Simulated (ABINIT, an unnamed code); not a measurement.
# Tc: vibrational entropy S against temperature, fitted and tested on a withheld row

System: Tc, 2 Tc in the cell, space group P6_3/mmc. Cell as run: a = 2.755, b = 2.755, c = 4.399 Å, angles 90.0, 90.0, 120.0°, 2 atoms.

Method: DFT PBE, scalar-relativistic, plane waves, PseudoDojo norm-conserving pseudopotentials (ABINIT 10.8.3). Settings shared by all rows: cutoff 38 Ha, 12×12×6 k-mesh, nonlocal form Legendre, Gaussian occupations, smearing width 0.01 Ha, 3×3×2 q-mesh, DOS mesh 19×19×10. The base run prints -0.61 GPa, mostly the error of a finite basis; the relaxation, with a smoothed and higher cutoff, had brought the cell to rest. ABINIT PseudoDojo and the unnamed code, PseudoDojo differ by 0.8 cm⁻¹ in the root mean square and by 1.1 cm⁻¹ at most, 0.5 % of the highest mode compared (acoustic modes at Γ left out; ABINIT's values are those before the sum rule). These are harmonic frequencies at zero temperature: anharmonic shifts and linewidths and thermal expansion are left out. Electron-phonon sums were run after this but are left out, since no second program bore their λ out within 30 %; a λ that a log prints is not taken as a result. The cutoff lies under the value recommended for these files.

Harmonic thermodynamic functions per atom, summed over the density of states scaled to three modes an atom; melting is ignored.

The table, with one value held back:

```csv
temperature (K),vibrational entropy S (J/mol-atom/K)
0,0.00
50,2.31
100,10.36
200,24.13
300,33.50
400,40.41
500,45.85
600,50.33
700,?
800,57.43
900,60.35
1000,62.97
```

Fit the rows given and predict the vibrational entropy S at temperature = 700 K.

**Law.** At high temperature the harmonic entropy is S = 3R [ln(T/θ₀) + 1] + b/T², with kθ₀ the geometric mean of ħω, so S − 3R ln T is a straight line in 1/T² (3R = 24.943 J/(mol K), T in K). Only rows from 300 K up are used. In symbols, S − 3R ln T = c0 + c1 (10⁴/T²), with vibrational entropy S in J/mol-atom/K.

**Fit.** Least squares on 7 rows: the means are 0.0399084 for 10⁴/T² and -109.167 for S − 3R ln T; the sums about the means are Sxx = 0.00797109 and Sxy = 0.0445619. So c1 = Sxy/Sxx = 5.5904 and c0 = -109.167 − c1 × 0.0399084 = -109.39.

```csv
temperature (K),10⁴/T²,S − 3R ln T,computed,fit,computed − fit
300,0.11111,-108.7717,33.50,33.503,-0.003
400,0.0625,-109.0375,40.41,40.407,0.003
500,0.04,-109.1635,45.85,45.847,0.003
600,0.027778,-109.2312,50.33,50.326,0.004
800,0.015625,-109.3069,57.43,57.434,-0.004
900,0.012346,-109.3249,60.35,60.354,-0.004
1000,0.01,-109.3329,62.97,62.969,0.001
```

The intercept is 3R (1 − ln θ₀), so θ₀ = exp(1 − c0/3R) = 218 K, or 152 cm⁻¹.

**Prediction.** At temperature = 700 K, 10⁴/T² = 0.020408, the fit gives S − 3R ln T = -109.2759, so the law predicts 54.130 J/mol-atom/K. The computed value is 54.13 J/mol-atom/K, within one unit of its last digit of the prediction. The row lies between fitted rows, so this is an interpolation.

Measured cost of this study's runs, whether or not they are used above (ABINIT, PBE, Tc, 2 atoms, k-mesh 12×12×6, cutoff 38 Ha), on shared hosts:

| run | q-mesh | hardware | wall time |
| --- | --- | --- | --- |
| single point | – | 16 MPI ranks of Arm Neoverse V2 | 9.2 s |
| phonons by linear response | 3×3×2 | 16 MPI ranks of Arm Neoverse V2 | 16 min |
| phonon density of states | 3×3×2 | 1 thread of Arm Neoverse V2 | 0.69 s |

Each time is that of one step. Some steps read the files of earlier runs, which need not all be listed here.

[Host names and launcher messages were left out of these logs when they were recorded.]

[Logs are printed without paths, hosts, clocks, repeated set-up lines and the standing remarks that a program may print on its own settings, such as how far it seeks lower states.]

[Hosts, paths, dates, database ids (printed as entryN), source tags and the programs' standing remarks are cut or masked in the printed files.]
